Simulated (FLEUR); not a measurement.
# How all numerical settings together moves the magnetism of CeCoSi, part 2 of 5

Wanted: the cheapest choice of all numerical settings together that holds the magnetic results of CeCoSi.

FLEUR MaX-R8.1; PBE with U = 6 eV on Ce f; all-electron FLAPW, Dirac cores, scalar-relativistic bands.

So far, largest spin moment in the muffin-tin sphere (μB): step 2 (rung 1 (Kmax 2.86 1/bohr, mesh 4×4×2), start ferro ++++) 1.02.

### 3. Rung 1 (Kmax 2.86 1/bohr, mesh 4×4×2), start antiferro +-+-

The second start gives the energy difference between the two end states, the quantity that is followed up the ladder.

The seed on Co dies away in this run, so the pattern is judged on the other seeded atoms.

The input, inp.xml:

```
<?xml version="1.0" encoding="UTF-8" standalone="no"?>
<fleurInput fleurInputVersion="0.39">
   <comment>
      CeCoSi
   </comment>
   <calculationSetup>
      <cutoffs Kmax="2.86" Gmax="8.6" GmaxXC="8.6" numbands="0"/>
      <scfLoop itmax="130" minDistance="0.0001" maxIterBroyd="15" imix="Anderson" alpha="0.05" precondParam="0.0" spinf="2.0" sdNocoIR="T"/>
      <coreElectrons ctail="T" frcor="F" kcrel="0" coretail_lmax="0"/>
      <xcFunctional name="pbe" relativisticCorrections="F"/>
      <magnetism jspins="2"/>
      <soc l_soc="F" theta="0.0" phi="0.0" spav="F"/>
      <expertModes spex="0" secvar="F"/>
      <geometryOptimization l_f="F" forcealpha="1.0" forcemix="BFGS" epsdisp="0.00001" epsforce="0.00001"/>
      <ldaU l_linMix="F" mixParam="0.05" spinf="1.0"/>
   </calculationSetup>
   <cell>
      <bzIntegration valenceElectrons="66.0" mode="hist" fermiSmearingEnergy="0.00293995">
         <kPointListSelection listName="default-1"/>
         <xi:include xmlns:xi="http://www.w3.org/2001/XInclude" href="kpts.xml"> </xi:include>
      </bzIntegration>
      <xi:include xmlns:xi="http://www.w3.org/2001/XInclude" href="sym.xml"> </xi:include>
      <bulkLattice scale="1.0">
         <bravaisMatrix>
            <row-1>    7.6048860703542154     0.0000000000000000     0.0000000000000000</row-1>
            <row-2>    0.0000000000000000     7.6048860703542154     0.0000000000000000</row-2>
            <row-3>    0.0000000000000000     0.0000000000000000    12.9322113441523481</row-3>
         </bravaisMatrix>
      </bulkLattice>
   </cell>
   <atomSpecies>
      <species name="Cerium (Ce1.000" element="Ce" atomicNumber="58">
         <mtSphere radius="2.8" gridPoints="925" logIncrement="0.014"/>
         <atomicCutoffs lmax="6" lnonsphr="4"/>
         <electronConfig flipSpins="F">
            <coreConfig>(1s1/2) (2s1/2) (2p1/2) (2p3/2) (3s1/2) (3p1/2) (3p3/2) (4s1/2) (3d3/2) (3d5/2) (4p1/2) (4p3/2) (4d3/2) (4d5/2)</coreConfig>
            <valenceConfig>(5s1/2) (5p1/2) (5p3/2) (6s1/2) (5d3/2) (5d5/2) (4f5/2) (4f7/2)</valenceConfig>
            <stateOccupation state="(5d3/2)" spinUp="0.2" spinDown="0.2"/>
            <stateOccupation state="(5d5/2)" spinUp="0.3" spinDown="0.3"/>
            <stateOccupation state="(4f5/2)" spinUp="0.4285714285714" spinDown="0.0"/>
            <stateOccupation state="(4f7/2)" spinUp="0.5714285714286" spinDown="0.0"/>
         </electronConfig>
         <energyParameters s="6" p="6" d="5" f="4"/>
         <ldaU l="3" U="6.0" J="0.0" l_amf="F"/>
         <lo type="SCLO" l="0" n="5" eDeriv="0"/>
         <lo type="SCLO" l="1" n="5" eDeriv="0"/>
      </species>
      <species name="Cerium (Ce-1.000" element="Ce" atomicNumber="58">
         <mtSphere radius="2.8" gridPoints="925" logIncrement="0.014"/>
         <atomicCutoffs lmax="6" lnonsphr="4"/>
         <electronConfig flipSpins="F">
            <coreConfig>(1s1/2) (2s1/2) (2p1/2) (2p3/2) (3s1/2) (3p1/2) (3p3/2) (4s1/2) (3d3/2) (3d5/2) (4p1/2) (4p3/2) (4d3/2) (4d5/2)</coreConfig>
            <valenceConfig>(5s1/2) (5p1/2) (5p3/2) (6s1/2) (5d3/2) (5d5/2) (4f5/2) (4f7/2)</valenceConfig>
            <stateOccupation state="(5d3/2)" spinUp="0.2" spinDown="0.2"/>
            <stateOccupation state="(5d5/2)" spinUp="0.3" spinDown="0.3"/>
            <stateOccupation state="(4f5/2)" spinUp="0.0" spinDown="0.4285714285714"/>
            <stateOccupation state="(4f7/2)" spinUp="0.0" spinDown="0.5714285714286"/>
         </electronConfig>
         <energyParameters s="6" p="6" d="5" f="4"/>
         <ldaU l="3" U="6.0" J="0.0" l_amf="F"/>
         <lo type="SCLO" l="0" n="5" eDeriv="0"/>
         <lo type="SCLO" l="1" n="5" eDeriv="0"/>
      </species>
      <species name="Cobalt (Co2.001" element="Co" atomicNumber="27">
         <mtSphere radius="2.59" gridPoints="857" logIncrement="0.014"/>
         <atomicCutoffs lmax="6" lnonsphr="4"/>
         <electronConfig flipSpins="F">
            <coreConfig>(1s1/2) (2s1/2) (2p1/2) (2p3/2)</coreConfig>
            <valenceConfig>(3s1/2) (3p1/2) (3p3/2) (4s1/2) (3d3/2) (3d5/2)</valenceConfig>
            <stateOccupation state="(3d3/2)" spinUp="1.5005" spinDown="1.2995"/>
            <stateOccupation state="(3d5/2)" spinUp="3.0" spinDown="1.2"/>
         </electronConfig>
         <energyParameters s="4" p="4" d="3" f="4"/>
         <lo type="SCLO" l="0" n="3" eDeriv="0"/>
         <lo type="SCLO" l="1" n="3" eDeriv="0"/>
      </species>
      <species name="Cobalt (Co-2.001" element="Co" atomicNumber="27">
         <mtSphere radius="2.59" gridPoints="857" logIncrement="0.014"/>
         <atomicCutoffs lmax="6" lnonsphr="4"/>
         <electronConfig flipSpins="F">
            <coreConfig>(1s1/2) (2s1/2) (2p1/2) (2p3/2)</coreConfig>
            <valenceConfig>(3s1/2) (3p1/2) (3p3/2) (4s1/2) (3d3/2) (3d5/2)</valenceConfig>
            <stateOccupation state="(3d3/2)" spinUp="1.2995" spinDown="1.5005"/>
            <stateOccupation state="(3d5/2)" spinUp="1.2" spinDown="3.0"/>
         </electronConfig>
         <energyParameters s="4" p="4" d="3" f="4"/>
         <lo type="SCLO" l="0" n="3" eDeriv="0"/>
         <lo type="SCLO" l="1" n="3" eDeriv="0"/>
      </species>
      <species name="Silicon (Si)" element="Si" atomicNumber="14">
         <mtSphere radius="1.69" gridPoints="559" logIncrement="0.02"/>
         <atomicCutoffs lmax="6" lnonsphr="4"/>
         <electronConfig flipSpins="F">
            <coreConfig>(1s1/2) (2s1/2) (2p1/2) (2p3/2)</coreConfig>
            <valenceConfig>(3s1/2) (3p1/2) (3p3/2)</valenceConfig>
            <stateOccupation state="(3p1/2)" spinUp="0.333333" spinDown="0.333333"/>
            <stateOccupation state="(3p3/2)" spinUp="0.666667" spinDown="0.666667"/>
         </electronConfig>
         <energyParameters s="3" p="3" d="3" f="4"/>
      </species>
   </atomSpecies>
   <atomGroups>
      <atomGroup species="Cerium (Ce1.000">
         <relPos label="                   1">.0000000000 1.000/2.000 .3167680400</relPos>
         <force calculate="T" relaxXYZ="TTT"/>
      </atomGroup>
      <atomGroup species="Cerium (Ce-1.000">
         <relPos label="                   2">1.000/2.000 .0000000000 -.3167680400</relPos>
         <force calculate="T" relaxXYZ="TTT"/>
      </atomGroup>
      <atomGroup species="Cobalt (Co2.001">
         <relPos label="                   3">.0000000000 .0000000000 .0000000000</relPos>
         <force calculate="T" relaxXYZ="TTT"/>
      </atomGroup>
      <atomGroup species="Cobalt (Co-2.001">
         <relPos label="                   4">1.000/2.000 1.000/2.000 .0000000000</relPos>
         <force calculate="T" relaxXYZ="TTT"/>
      </atomGroup>
      <atomGroup species="Silicon (Si)">
         <relPos label="                   5">.0000000000 1.000/2.000 -.1693653100</relPos>
         <force calculate="T" relaxXYZ="TTT"/>
      </atomGroup>
      <atomGroup species="Silicon (Si)">
         <relPos label="                   6">1.000/2.000 .0000000000 .1693653100</relPos>
         <force calculate="T" relaxXYZ="TTT"/>
      </atomGroup>
   </atomGroups>
   <output dos="F" band="F" slice="F">
      <bandDOS minEnergy="-.5*Htr" maxEnergy="0.5*Htr" sigma="0.015" storeEVData="T"/>
      <plotting iplot="0" polar="F">
         <plot TwoD="T" vec1="  1.0  0.0  0.0" vec2="  0.0  1.0  0.0" vec3="  0.0  0.0  1.0" zero="  0.0  0.0  0.0" file="plot"/>
      </plotting>
      <moessbauerParams electricFieldGradient="F" isomerShift="F" coreHyperfine="F" valenceHyperfine="F"/>
   </output>
</fleurInput>
```

The input, crystal.txt:

```
CeCoSi
&input film=F cartesian=F /
4.02433240000  0.00000000000  0.00000000000
0.00000000000  4.02433240000  0.00000000000
0.00000000000  0.00000000000  6.84343153000
1.8897261246
1.0 1.0 1.0

6
58 0.00000000000  0.50000000000  0.31676804000 : 1.000
58 0.50000000000  0.00000000000  0.68323196000 : -1.000
27 0.00000000000  0.00000000000  0.00000000000 : 2.001
27 0.50000000000  0.50000000000  0.00000000000 : -2.001
14 0.00000000000  0.50000000000  0.83063469000
14 0.50000000000  0.00000000000  0.16936531000

&kpt div1=4 div2=4 div3=2 gamma=T /
```

Command:

```sh
$ OMP_NUM_THREADS=1 inpgen -f crystal.txt > inpgen.log  # inp.xml is then edited as shown
$ OMP_NUM_THREADS=1 mpirun -n 8 fleur_MPI > fleur.log
```

What it wrote:

```text
[banner, memory and clock lines left out]
Welcome to FLEUR        (www.flapw.de)
      MaX-Release 8.1          (www.max-centre.eu)

 ========== k-point set info ==========
 Selected k-point list: default-1
 k-point list type: mesh
 0 x 0 x 0
 Number of k points: 24

 [... set-up left out ...]
 Iteration:     1   Distance:      28.67562278 me/bohr^3
 Iteration:     2   Distance:      24.12136016 me/bohr^3
 Iteration:     3   Distance:      21.76845435 me/bohr^3
 Iteration:     4   Distance:      19.58205039 me/bohr^3
 Iteration:     5   Distance:      13.56454871 me/bohr^3
 Iteration:     6   Distance:       6.67162441 me/bohr^3
 Iteration:     7   Distance:       5.31083499 me/bohr^3
 Iteration:     8   Distance:       5.66947998 me/bohr^3
[... lines left out ...]
[... 30 iterations left out ...]
[... lines left out ...]
 Iteration:    45   Distance:       0.00030809 me/bohr^3
 Iteration:    46   Distance:       0.00022580 me/bohr^3
 Iteration:    47   Distance:       0.00021981 me/bohr^3
 Iteration:    48   Distance:       0.00018572 me/bohr^3
 Iteration:    49   Distance:       0.00013815 me/bohr^3
 Iteration:    50   Distance:       0.00009639 me/bohr^3

 ********************************************************************
 Run finished successfully
 Stop message:
   all done
 ********************************************************************

--- out.xml (last complete iteration) ---
<iteration numberForCurrentRun="   50" overallNumber="   50">
         [... left out ...]
         <bandgap value="0.0000002789" units="eV"/>
         <sumValenceSingleParticleEnergies value="-32.3452612888" units="Htr"/>
         <FermiEnergy value="0.3546532921" units="Htr"/>
         [... left out ...]
         <magneticMomentsInMTSpheres units="muBohr">
            <globalMagMoment atomType="1" vec="0.00000   0.00000   1.00332"/>
            <globalMagMoment atomType="2" vec="0.00000   0.00000  -1.00332"/>
            <globalMagMoment atomType="3" vec="0.00000   0.00000  -0.00001"/>
            <globalMagMoment atomType="4" vec="0.00000   0.00000   0.00002"/>
            <globalMagMoment atomType="5" vec="0.00000   0.00000   0.00193"/>
            <globalMagMoment atomType="6" vec="0.00000   0.00000  -0.00193"/>
         </magneticMomentsInMTSpheres>
         [... left out ...]
         <totalEnergy value="   -21097.8052205055" units="Htr">
            <sumOfEigenvalues value="   -12853.6176537847">
               <coreElectrons value="-12821.2723924960"/>
               <valenceElectrons value="-32.3452612888"/>
            </sumOfEigenvalues>
         [... left out ...]
            <freeEnergy value="-21097.8096786916"/>
            <extrapolationTo0K value="-21097.8074495985"/>
         </totalEnergy>
         [... left out ...]
         <ldaUDensityMatrixConvergence>
            <distance spin="1" distance="0.000000"/>
            <distance spin="2" distance="0.000000"/>
         </ldaUDensityMatrixConvergence>
         <densityConvergence units="me/bohr^3">
            <chargeDensity spin="1" distance="0.0000542329"/>
            <chargeDensity spin="2" distance="0.0000593259"/>
            <overallChargeDensity distance="0.0000602491"/>
            <spinDensity distance="0.0000963928"/>
         </densityConvergence>
[... rest left out ...]
```

Run time: 36 s. Hardware: 8 MPI ranks of Arm Neoverse V2, shared host; peak memory 0.58 GiB.

Spin moment in the muffin-tin sphere by atom:

```csv
atom,spin moment in the muffin-tin sphere (μB)
Ce1,1.00
Ce2,-1.00
Co3,0.00
Co4,0.00
Si5,0.00
Si6,0.00
```

This step gave:

| Item | Value |
| --- | --- |
| free energy | -574100.6481 eV |
| program's band gap on this mesh (in a metal only a level spacing) | 2.79e-7 eV |
| magnetization | 0 μB |
| final state | antiferromagnetic |

This start lies +7.6 meV a seeded atom from the first; its largest moment is 1.00 μB.

### 4. Rung 2 (Kmax 3.52 1/bohr, mesh 4×4×4), start ferro ++++

The k list default-1 (kpts.xml, not shown) is a Γ-centred 4×4×4 mesh.

The input, inp.xml:

```
<?xml version="1.0" encoding="UTF-8" standalone="no"?>
<fleurInput fleurInputVersion="0.39">
   <comment>
      CeCoSi
   </comment>
   <calculationSetup>
      <cutoffs Kmax="3.52" Gmax="10.6" GmaxXC="10.6" numbands="0"/>
      <scfLoop itmax="130" minDistance="0.0001" maxIterBroyd="15" imix="Anderson" alpha="0.05" precondParam="0.0" spinf="2.0" sdNocoIR="T"/>
      <coreElectrons ctail="T" frcor="F" kcrel="0" coretail_lmax="0"/>
      <xcFunctional name="pbe" relativisticCorrections="F"/>
      <magnetism jspins="2"/>
      <soc l_soc="F" theta="0.0" phi="0.0" spav="F"/>
      <expertModes spex="0" secvar="F"/>
      <geometryOptimization l_f="F" forcealpha="1.0" forcemix="BFGS" epsdisp="0.00001" epsforce="0.00001"/>
      <ldaU l_linMix="F" mixParam="0.05" spinf="1.0"/>
   </calculationSetup>
   <cell>
      <bzIntegration valenceElectrons="66.0" mode="hist" fermiSmearingEnergy="0.00293995">
         <kPointListSelection listName="default-1"/>
         <xi:include xmlns:xi="http://www.w3.org/2001/XInclude" href="kpts.xml"> </xi:include>
      </bzIntegration>
      <xi:include xmlns:xi="http://www.w3.org/2001/XInclude" href="sym.xml"> </xi:include>
      <bulkLattice scale="1.0">
         <bravaisMatrix>
            <row-1>    7.6048860703542154     0.0000000000000000     0.0000000000000000</row-1>
            <row-2>    0.0000000000000000     7.6048860703542154     0.0000000000000000</row-2>
            <row-3>    0.0000000000000000     0.0000000000000000    12.9322113441523481</row-3>
         </bravaisMatrix>
      </bulkLattice>
   </cell>
   <atomSpecies>
      <species name="Cerium (Ce1.000" element="Ce" atomicNumber="58">
         <mtSphere radius="2.8" gridPoints="925" logIncrement="0.014"/>
         <atomicCutoffs lmax="6" lnonsphr="6"/>
         <electronConfig flipSpins="F">
            <coreConfig>(1s1/2) (2s1/2) (2p1/2) (2p3/2) (3s1/2) (3p1/2) (3p3/2) (4s1/2) (3d3/2) (3d5/2) (4p1/2) (4p3/2) (4d3/2) (4d5/2)</coreConfig>
            <valenceConfig>(5s1/2) (5p1/2) (5p3/2) (6s1/2) (5d3/2) (5d5/2) (4f5/2) (4f7/2)</valenceConfig>
            <stateOccupation state="(5d3/2)" spinUp="0.2" spinDown="0.2"/>
            <stateOccupation state="(5d5/2)" spinUp="0.3" spinDown="0.3"/>
            <stateOccupation state="(4f5/2)" spinUp="0.4285714285714" spinDown="0.0"/>
            <stateOccupation state="(4f7/2)" spinUp="0.5714285714286" spinDown="0.0"/>
         </electronConfig>
         <energyParameters s="6" p="6" d="5" f="4"/>
         <ldaU l="3" U="6.0" J="0.0" l_amf="F"/>
         <lo type="SCLO" l="0" n="5" eDeriv="0"/>
         <lo type="SCLO" l="1" n="5" eDeriv="0"/>
      </species>
      <species name="Cobalt (Co2.001" element="Co" atomicNumber="27">
         <mtSphere radius="2.59" gridPoints="857" logIncrement="0.014"/>
         <atomicCutoffs lmax="6" lnonsphr="6"/>
         <electronConfig flipSpins="F">
            <coreConfig>(1s1/2) (2s1/2) (2p1/2) (2p3/2)</coreConfig>
            <valenceConfig>(3s1/2) (3p1/2) (3p3/2) (4s1/2) (3d3/2) (3d5/2)</valenceConfig>
            <stateOccupation state="(3d3/2)" spinUp="1.5005" spinDown="1.2995"/>
            <stateOccupation state="(3d5/2)" spinUp="3.0" spinDown="1.2"/>
         </electronConfig>
         <energyParameters s="4" p="4" d="3" f="4"/>
         <lo type="SCLO" l="0" n="3" eDeriv="0"/>
         <lo type="SCLO" l="1" n="3" eDeriv="0"/>
      </species>
      <species name="Silicon (Si)" element="Si" atomicNumber="14">
         <mtSphere radius="1.69" gridPoints="559" logIncrement="0.02"/>
         <atomicCutoffs lmax="6" lnonsphr="6"/>
         <electronConfig flipSpins="F">
            <coreConfig>(1s1/2) (2s1/2) (2p1/2) (2p3/2)</coreConfig>
            <valenceConfig>(3s1/2) (3p1/2) (3p3/2)</valenceConfig>
            <stateOccupation state="(3p1/2)" spinUp="0.333333" spinDown="0.333333"/>
            <stateOccupation state="(3p3/2)" spinUp="0.666667" spinDown="0.666667"/>
         </electronConfig>
         <energyParameters s="3" p="3" d="3" f="4"/>
      </species>
   </atomSpecies>
   <atomGroups>
      <atomGroup species="Cerium (Ce1.000">
         <relPos label="                   1">-1.000/4.000 1.000/4.000 .3167680400</relPos>
         <relPos label="                   2">1.000/4.000 -1.000/4.000 -.3167680400</relPos>
         <force calculate="T" relaxXYZ="TTT"/>
      </atomGroup>
      <atomGroup species="Cobalt (Co2.001">
         <relPos label="                   3">-1.000/4.000 -1.000/4.000 .0000000000</relPos>
         <relPos label="                   4">1.000/4.000 1.000/4.000 .0000000000</relPos>
         <force calculate="T" relaxXYZ="TTT"/>
      </atomGroup>
      <atomGroup species="Silicon (Si)">
         <relPos label="                   5">-1.000/4.000 1.000/4.000 -.1693653100</relPos>
         <relPos label="                   6">1.000/4.000 -1.000/4.000 .1693653100</relPos>
         <force calculate="T" relaxXYZ="TTT"/>
      </atomGroup>
   </atomGroups>
   <output dos="F" band="F" slice="F">
      <bandDOS minEnergy="-.5*Htr" maxEnergy="0.5*Htr" sigma="0.015" storeEVData="T"/>
      <plotting iplot="0" polar="F">
         <plot TwoD="T" vec1="  1.0  0.0  0.0" vec2="  0.0  1.0  0.0" vec3="  0.0  0.0  1.0" zero="  0.0  0.0  0.0" file="plot"/>
      </plotting>
      <moessbauerParams electricFieldGradient="F" isomerShift="F" coreHyperfine="F" valenceHyperfine="F"/>
   </output>
</fleurInput>
```

The input, crystal.txt:

```
CeCoSi
&input film=F cartesian=F /
4.02433240000  0.00000000000  0.00000000000
0.00000000000  4.02433240000  0.00000000000
0.00000000000  0.00000000000  6.84343153000
1.8897261246
1.0 1.0 1.0

6
58 0.00000000000  0.50000000000  0.31676804000 : 1.000
58 0.50000000000  0.00000000000  0.68323196000 : 1.000
27 0.00000000000  0.00000000000  0.00000000000 : 2.001
27 0.50000000000  0.50000000000  0.00000000000 : 2.001
14 0.00000000000  0.50000000000  0.83063469000
14 0.50000000000  0.00000000000  0.16936531000

&kpt div1=4 div2=4 div3=4 gamma=T /
```

What it wrote:

```text
[banner, memory and clock lines left out]
Welcome to FLEUR        (www.flapw.de)
      MaX-Release 8.1          (www.max-centre.eu)

 ========== k-point set info ==========
 Selected k-point list: default-1
 k-point list type: mesh
 0 x 0 x 0
 Number of k points: 24

 [... set-up left out ...]
 Iteration:     1   Distance:      28.16619225 me/bohr^3
 Iteration:     2   Distance:      22.91026686 me/bohr^3
 Iteration:     3   Distance:      21.46688832 me/bohr^3
 Iteration:     4   Distance:      17.76433435 me/bohr^3
 Iteration:     5   Distance:      18.87971069 me/bohr^3
[...]
[... left out ...]
            <freeEnergy value="-21097.8513762993"/>
            <extrapolationTo0K value="-21097.8500457104"/>
         </totalEnergy>
         [... left out ...]
         <ldaUDensityMatrixConvergence>
            <distance spin="1" distance="0.000000"/>
            <distance spin="2" distance="0.000000"/>
         </ldaUDensityMatrixConvergence>
         <densityConvergence units="me/bohr^3">
            <chargeDensity spin="1" distance="0.0000308973"/>
            <chargeDensity spin="2" distance="0.0000246885"/>
            <overallChargeDensity distance="0.0000462542"/>
            <spinDensity distance="0.0000314464"/>
         </densityConvergence>
      </iteration>
```

Wall time 35 s (8 MPI ranks); peak memory 0.51 GiB; 4.7 min of CPU time.

Numbers from this step:

```
free energy                                                       : -574101.7828 eV
program's band gap on this mesh (in a metal only a level spacing) : 0.002563 eV
magnetization                                                     : 2.726 μB
final state                                                       : ferromagnetic
largest moment                                                    : 1.002 μB
```

The largest moment moves by -0.02 μB from rung 1, at 4.5 times its CPU time.

(Continued in part 3 of 5.)

[Logs and program files are shortened in this print: banners, set-up blocks, solver, clock and traceback lines can be left out without a mark of their own.]

[Logs are printed without paths, hosts, clocks, repeated set-up lines and the standing remarks that a program may print on its own settings, such as how far it seeks lower states.]

[Hosts, paths, dates, database ids (printed as entryN), source tags and the programs' standing remarks are cut or masked in the printed files.]

[Where a cell is said to come from a database of computed structures, the database is the Materials Project.]
